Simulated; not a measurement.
Zr3N4 (I-43d), computed twice by G0W0.

It takes space group I-43d (No. 220, cubic). The conventional cell has a = 6.740 Å, b = 6.740 Å, c = 6.740 Å, α = 90.00°, β = 90.00°, γ = 90.00°. Nearest to Zr lie 8 N at 2.19 to 2.49 Å. Nearest to N lie 6 Zr at 2.19 to 2.49 Å. Farther neighbours and most contacts between anions are not listed.

```cif
data_structure
_symmetry_space_group_name_H-M 'P 1'
_symmetry_Int_Tables_number 1
_cell_length_a 5.8370
_cell_length_b 5.8370
_cell_length_c 5.8370
_cell_angle_alpha 109.471
_cell_angle_beta 109.471
_cell_angle_gamma 109.471
_cell_volume 153.09
loop_
_atom_site_label
_atom_site_type_symbol
_atom_site_fract_x
_atom_site_fract_y
_atom_site_fract_z
_atom_site_occupancy
Zr1 Zr 0.25000 0.62500 0.37500 1
Zr2 Zr 0.37500 0.25000 0.62500 1
Zr3 Zr 0.75000 0.87500 0.12500 1
Zr4 Zr 0.12500 0.75000 0.87500 1
Zr5 Zr 0.62500 0.37500 0.25000 1
Zr6 Zr 0.87500 0.12500 0.75000 1
N7 N 0.12600 0.12600 0.12600 1
N8 N 0.87400 0.50000 0.00000 1
N9 N 0.50000 0.00000 0.37400 1
N10 N 0.00000 0.87400 0.50000 1
N11 N 0.37400 0.50000 0.00000 1
N12 N 0.62600 0.62600 0.62600 1
N13 N 0.00000 0.37400 0.50000 1
N14 N 0.50000 0.00000 0.87400 1
```

The cell and positions come from the Crystallography Open Database and are kept as given unless a step says otherwise.

The first (start PBE, 2×2×2 mesh, 390 empty bands, screening to 108 eV, PAW set soft_1 files; 1 × NVIDIA H100 80GB HBM3 (shared by 6 runs) with 2 threads of AMD EPYC 7R13 (Zen 3), shared host) gave, on its mesh: starting gap 0.69 eV, G0W0 gap 1.10 eV, RPA ε∞ (mean) 12.76, 7.2 s.

**Question.** The second changes mesh from 2×2×2 to 4×4×4 and frequency model from contour deformation to plasmon pole. What does it give?

It gave: starting gap 0.69 eV, G0W0 gap 1.06 eV, RPA ε∞ (mean) 11.90, 34 s. The G0W0 gap moves by −0.04 eV, +0.0001 eV from the start and −0.04 eV from the correction. Σc changes by −0.16 eV at the valence top and +0.24 eV at the conduction bottom, and Σx − Vxc between them by −0.44 eV.

Limits: not at the basis limit; no spin-orbit coupling; coarse k mesh.

[Paths, hosts, dates, memory and timing lines, banners, echoed tables and standing remarks are left out of the program output.]

[Logs are printed without paths, hosts, clocks, repeated set-up lines and the standing remarks that a program may print on its own settings, such as how far it seeks lower states.]

[Runs of the session that timed out or met a known fault of the program may be left out.]

[Cells called generated may have been cut or substituted from an entry of the Crystallography Open Database or the Materials Project.]

[Hosts, paths, dates, database ids (printed as entryN), source tags and the programs' standing remarks are cut or masked in the printed files.]
